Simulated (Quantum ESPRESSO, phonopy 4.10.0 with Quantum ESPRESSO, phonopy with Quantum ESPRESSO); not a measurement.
# AlN (Fm-3m): linear response and finite displacements, part 4 of 4

Do displaced supercells give the phonons of AlN (Fm-3m) that linear response gives?

Quantum ESPRESSO 7.5; DFT LDA, scalar-relativistic, plane waves, GBRV ultrasoft pseudopotentials.

So far. Step 9 (Modes with the sum rule): The rule moves no optical mode by more than 0.1 cm⁻¹. Step 12 (Modes along a direction of q (1 0 0)): The field moves one mode, from 476 to 891 cm⁻¹; the others stay. The relaxed cell has a = 4.018 Å (conventional setting).

### 16. From forces to phonons

Forces over shifts give the constants, and symmetry fills in the rest; only wavevectors that fit the supercell are exact.

This step: DFT LDA, scalar-relativistic, plane waves, GBRV ultrasoft pseudopotentials (phonopy 4.10.0 with Quantum ESPRESSO 7.5).

phonons.py

```python
import numpy as np
from ase.io import read
from phonopy import Phonopy
from phonopy.structure.atoms import PhonopyAtoms

cell = PhonopyAtoms(symbols=['Al', 'N'],
                    cell=[[-2.00877994, 0.0, 2.00877994], [0.0, 2.00877994, 2.00877994], [-2.00877994, 2.00877994, 0.0]],
                    scaled_positions=[[0.5, 0.5, 0.5], [0.0, 0.0, 0.0]])
ph = Phonopy(cell, supercell_matrix=np.diag([2, 2, 2]), primitive_matrix=np.eye(3))
ph.generate_displacements(distance=0.02)
n = len(ph.supercells_with_displacements)
print('displaced supercells:', n, 'of', len(ph.supercell), 'atoms')
forces = np.array([read(f'disp-{i + 1:03d}.out', format='espresso-out').get_forces() for i in range(n)])
ph.forces = forces - forces.mean(axis=1, keepdims=True)
ph.produce_force_constants()
ph.symmetrize_force_constants()
ph.run_mesh([2, 2, 2], is_gamma_center=True)
m = ph.get_mesh_dict()
for q, w, f in zip(m['qpoints'], m['weights'], m['frequencies']):
    print('q', np.round(q, 4), 'weight', w, 'THz', np.round(f, 3))
ph.run_mesh([15, 15, 15], is_gamma_center=True)
ph.run_thermal_properties(temperatures=[100, 300, 600, 900], cutoff_frequency=0.05)
for t, F, S, C in zip(*ph.thermal_properties.thermal_properties):
    print(f'T {t:.0f} K  F {F:.3f} kJ/mol  S {S:.3f} J/K/mol  Cv {C:.3f} J/K/mol')
```

Run with:

```sh
$ python phonons.py
```

The log of the run:

```text
<dir> DeprecationWarning: get_mesh_dict() is deprecated. Use the mesh property to access the Mesh result object; its qpoints, weights, frequencies, eigenvectors, and group_velocities attributes replace the dict keys.
  m = ph.get_mesh_dict()
displaced supercells: 2 of 16 atoms
q [0. 0. 0.] weight 1 THz [ 0.     0.     0.    14.291 14.291 14.291]
q [-0.5  0.   0. ] weight 4 THz [ 9.3    9.3   13.749 13.749 20.564 22.837]
q [-0.5 -0.5  0. ] weight 3 THz [ 9.97   9.97  14.264 17.375 17.375 21.851]
T 100 K  F 17.377 kJ/mol  S 1.572 J/K/mol  Cv 4.998 J/K/mol
T 300 K  F 15.321 kJ/mol  S 20.724 J/K/mol  Cv 32.256 J/K/mol
T 600 K  F 4.770 kJ/mol  S 47.866 J/K/mol  Cv 44.291 J/K/mol
T 900 K  F -12.544 kJ/mol  S 66.500 J/K/mol  Cv 47.269 J/K/mol
```

Read from the output:

```
lowest frequency on the path                                       : 0 cm⁻¹
highest optical zone-centre mode (no LO-TO term)                   : 476.7 cm⁻¹
lowest optical zone-centre mode                                    : 476.7 cm⁻¹
lowest mode on the q mesh (acoustic ones at the zone centre apart) : 310.2 cm⁻¹
```

No LO-TO term; unit eigenvectors of the mass-weighted matrix. The modes at Γ (shares of kinetic energy by element, %):

| mode | frequency (cm⁻¹) | symmetry | Al % | N % |
| --- | --- | --- | --- | --- |
| 1 | 0.0 | T1u | 66 | 34 |
| 2 | 0.0 | T1u | 66 | 34 |
| 3 | 0.0 | T1u | 66 | 34 |
| 4 | 476.7 | T1u | 34 | 66 |
| 5 | 476.7 | T1u | 34 | 66 |
| 6 | 476.7 | T1u | 34 | 66 |

Frequencies (cm⁻¹) at each irreducible wavevector; negative means imaginary. Frequencies by wavevector:

| q (fractions) | star | mode 1 | mode 2 | mode 3 | mode 4 | mode 5 | mode 6 |
| --- | --- | --- | --- | --- | --- | --- | --- |
| 0 0 0 | 1 | 0 | 0 | 0 | 476.7 | 476.7 | 476.7 |
| -0.5 0 0 | 4 | 310.2 | 310.2 | 458.6 | 458.6 | 685.9 | 761.8 |
| -0.5 -0.5 0 | 3 | 332.6 | 332.6 | 475.8 | 579.6 | 579.6 | 728.9 |

Phonopy, LO-TO term from ph.x's tensors. The phonon branches at the labelled points (cm⁻¹):

| point | branch 1 | branch 2 | branch 3 | branch 4 | branch 5 | branch 6 |
| --- | --- | --- | --- | --- | --- | --- |
| Γ | 0 | 0 | 0 | 477 | 477 | 891 |
| halfway | 274 | 274 | 418 | 522 | 522 | 786 |
| X | 333 | 333 | 476 | 580 | 580 | 729 |
| halfway | 325 | 377 | 473 | 571 | 594 | 714 |
| U | 308 | 461 | 470 | 546 | 630 | 676 |
| jump to K | 308 | 461 | 470 | 546 | 630 | 676 |
| halfway | 245 | 315 | 446 | 465 | 535 | 814 |
| Γ | 0 | 0 | 0 | 477 | 477 | 891 |
| halfway | 226 | 226 | 430 | 465 | 465 | 859 |
| L | 310 | 310 | 459 | 459 | 686 | 762 |
| halfway | 311 | 372 | 510 | 562 | 598 | 712 |
| W | 400 | 432 | 432 | 571 | 644 | 644 |
| halfway | 366 | 369 | 468 | 576 | 597 | 702 |
| X | 333 | 333 | 476 | 580 | 580 | 729 |

The phonon branches as a text plot (rows in cm⁻¹):

```
    873 |****                     ***********
    836 |    *                   *           **
    798 |     **               **              **
    761 |       *             *                  ****
    724 |        *******     *                       **       ***
    687 |               **  *                    ***   **   **
    650 |                 **                    *   *    ***
    613 |               **  **                       ****   **
    576 |         *******     *                *      *  ********
    538 |      ***       ********             *      * **
    501 |  ****   **      **** * ****        *      *** *
    464 |**     **  ********  ***********************    *  *****
    427 |      *            **   *          *           ****
    390 |               *     *                       **  ****
    353 |     *       **       *  *        *         *  **    **
    316 |    *  ************    *         *     ********        *
    278 |      *            **** * *          **
    241 |   * *                 *        *  **
    204 |    *                   **        *
    167 |  **                     ***   * *
    130 |                          **    *
     93 | **                        *** *
     56 | *                          **
     19 |*                             *
         Γ           X  U|K            Γ         L        W     X
```

Phonopy on the run's constants, 21x21x21 mesh, Gaussian sigma 6.7 cm-1. Phonon density of states against wavenumber; read off at these points; values in 1/cm⁻¹/cell:

| wavenumber (cm⁻¹) | Al | N |
| --- | --- | --- |
| 0.0 | 1.0e-5 | 1.0e-5 |
| 25.0 | 0 | 0 |
| 50.0 | 7.8e-5 | 4.0e-5 |
| 75.0 | 7.8e-5 | 4.0e-5 |
| 100.0 | 2.7e-4 | 1.3e-4 |
| 125.0 | 3.4e-4 | 1.6e-4 |
| 150.0 | 5.9e-4 | 2.5e-4 |
| 175.0 | 0.00104 | 4.3e-4 |
| 200.0 | 0.00105 | 3.7e-4 |
| 225.0 | 0.00185 | 5.6e-4 |
| 250.0 | 0.00355 | 8.6e-4 |
| 275.0 | 0.00699 | 9.6e-4 |
| 300.0 | 0.0174 | 0.00134 |
| 308.2 | 0.0193 | 0.00154 |
| 325.0 | 0.0143 | 0.00132 |
| 350.0 | 0.00930 | 9.6e-4 |
| 375.0 | 0.00727 | 7.3e-4 |
| 400.0 | 0.00601 | 6.6e-4 |
| 425.0 | 0.00467 | 5.7e-4 |
| 450.0 | 0.00307 | 0.00579 |
| 475.0 | 0.00837 | 0.0124 |
| 484.9 | 0.00907 | 0.0128 |
| 500.0 | 0.00715 | 0.0129 |
| 525.0 | 0.00482 | 0.0107 |
| 550.0 | 0.00712 | 0.0133 |
| 555.6 | 0.0065 | 0.0136 |
| 575.0 | 0.00417 | 0.0101 |
| 600.0 | 0.00295 | 0.00659 |
| 625.0 | 0.00165 | 0.00400 |
| 650.0 | 0.00102 | 0.00133 |
| 675.0 | 5.1e-4 | 0.00418 |
| 700.0 | 1.6e-4 | 0.00677 |
| 714.7 | 2.9e-4 | 0.00786 |
| 725.0 | 4.2e-4 | 0.00750 |
| 750.0 | 7.2e-4 | 0.00487 |
| 775.0 | 9.2e-4 | 0.00346 |
| 800.0 | 9.2e-4 | 0.00253 |
| 825.0 | 8.4e-4 | 0.00195 |
| 850.0 | 7.2e-4 | 0.00150 |
| 875.0 | 4.6e-4 | 9.0e-4 |
| 900.0 | 2.7e-5 | 4.4e-5 |
| 925.0 | 0 | 0 |

The path and the densities of states were interpolated afterwards from the same force constants, with ph.x's ε∞ and Born charges for the LO-TO term.

### 17. The two compared: QE ph.x and QE displaced cells

Worked out from the results:

| Item | Value |
| --- | --- |
| root-mean-square difference | 0.16 cm⁻¹ |
| largest difference | 0.25 cm⁻¹ |
| root-mean-square difference on the path | 0.2 cm⁻¹ |
| largest difference on the path | 0.5 cm⁻¹ |

The 12 of 15 modes that differ most. Frequencies side by side:

| q (reciprocal lattice) | mode | QE ph.x (cm⁻¹) | QE displaced cells (cm⁻¹) |
| --- | --- | --- | --- |
| 0 0 0 | 4 | 476.5 | 476.7 |
| 0 0 0 | 5 | 476.5 | 476.7 |
| 0 0 0 | 6 | 476.5 | 476.7 |
| 0 0 -0.5 | 1 | 310 | 310.2 |
| 0 0 -0.5 | 2 | 310 | 310.2 |
| 0 0 -0.5 | 3 | 458.4 | 458.6 |
| 0 0 -0.5 | 4 | 458.4 | 458.6 |
| 0 0 -0.5 | 5 | 685.8 | 685.9 |
| 0 -0.5 -0.5 | 1 | 332.5 | 332.6 |
| 0 -0.5 -0.5 | 3 | 475.7 | 475.8 |
| 0 -0.5 -0.5 | 4 | 579.4 | 579.6 |
| 0 -0.5 -0.5 | 5 | 579.4 | 579.6 |

The two runs side by side. Further quantities:

| quantity | QE ph.x | QE displaced cells |
| --- | --- | --- |
| CPU time (s, shared host) | 99 | 230 |

The interpolated bands of the two lie on top of each other.

At the solved wavevectors the largest difference (acoustic modes at Γ apart) is 0.03 % of the highest mode.

### 18. What came out

* space group after relaxation: Fm-3m
* volume per atom: 8.11 Å³
* gap on the k-mesh: 4.57 eV
* highest optical zone-centre mode (no LO-TO term): 476.5 cm⁻¹
* highest mode moved by the LO-TO term: 891.1 cm⁻¹
* mean high-frequency dielectric constant: 5.11
* largest Born charge in size (third of the trace): 2.97 e
* mean static dielectric constant: 17.9
* q mesh: 2×2×2
* lowest mode on the q mesh (acoustic ones at the zone centre apart): 310.0 cm⁻¹
* imaginary modes on the q mesh: none

In words: QE ph.x and QE displaced cells agree to 0.25 cm⁻¹ (0.03 % of the highest mode compared) on all solved modes but the acoustic ones at Γ, without the LO-TO term. AlN (Fm-3m) is dynamically stable on the 2×2×2 mesh; its spectrum reaches 891 cm⁻¹. At the LDA level the optical modes of AlN (Fm-3m) at the zone centre (no LO-TO term) lie at 477 cm⁻¹. Along the directions run, the highest mode that the macroscopic field moves lies at 891 cm⁻¹. Lattice motion raises the mean dielectric constant from 5.109 to 17.87. The Born charge of Al is 2.960 e against a formal charge of +3, close to the ionic value. The Lyddane-Sachs-Teller relation holds: (ωLO/ωTO)² is 3.50 and ε₀/ε∞ is 3.50. QE ph.x took 2.3 times less CPU time on a shared host, ground state included. These are harmonic frequencies at zero temperature: anharmonic shifts and linewidths and thermal expansion are left out. The q mesh stands for a supercell only 5.7 Å across, so branches between the solved wavevectors are rough. The structure comes from a database and need not be the phase that is stable at ambient conditions.

Measured cost of this study's runs, whether or not they are used above (LDA, AlN, cutoff 45 Ry), on shared hosts:

| program | run | atoms | k-mesh | q-mesh | supercell | hardware | runs | wall time |
| --- | --- | --- | --- | --- | --- | --- | --- | --- |
| Quantum ESPRESSO's pw.x | SCF | 2 | 8×8×8 | – | – | 2 MPI ranks of Arm Neoverse V2 | 2 | 1.6 to 2 s each |
| Quantum ESPRESSO's pw.x | cell relaxation | 2 | 8×8×8 | – | – | 2 MPI ranks of Arm Neoverse V2 | 1 | 7 s |
| Quantum ESPRESSO's ph.x | phonons by linear response | 2 | 8×8×8 | 2×2×2 | – | 2 MPI ranks of Arm Neoverse V2 | 1 | 55 s |
| Quantum ESPRESSO's q2r.x | real-space force constants | 2 | 8×8×8 | 2×2×2 | – | 1 thread of Arm Neoverse V2 | 1 | 0.5 s |
| Quantum ESPRESSO's matdyn.x | phonon dispersion | 2 | 8×8×8 | 2×2×2 | – | 1 thread of Arm Neoverse V2 | 2 | 0.49 to 0.5 s each |
| Quantum ESPRESSO's matdyn.x | phonon density of states | 2 | 8×8×8 | 2×2×2 | – | 1 thread of Arm Neoverse V2 | 1 | 13 s |
| Quantum ESPRESSO's dynmat.x | zone-centre modes, IR and Raman | 2 | 8×8×8 | – | – | 1 thread of Arm Neoverse V2 | 3 | 0.48 to 0.5 s each |
| Quantum ESPRESSO's pw.x | SCF | 16 in the unit cell | 4×4×4 | – | 2×2×2 | 1 thread of Arm Neoverse V2 | 2 | 1.8 to 2.5 min each |

Each time is that of one step. Some steps read the files of earlier runs, which need not all be listed here.

[Host names and launcher messages were left out of these logs when they were recorded.]

[Logs are printed without paths, hosts, clocks, repeated set-up lines and the standing remarks that a program may print on its own settings, such as how far it seeks lower states.]

[Hosts, paths, dates, database ids (printed as entryN), source tags and the programs' standing remarks are cut or masked in the printed files.]
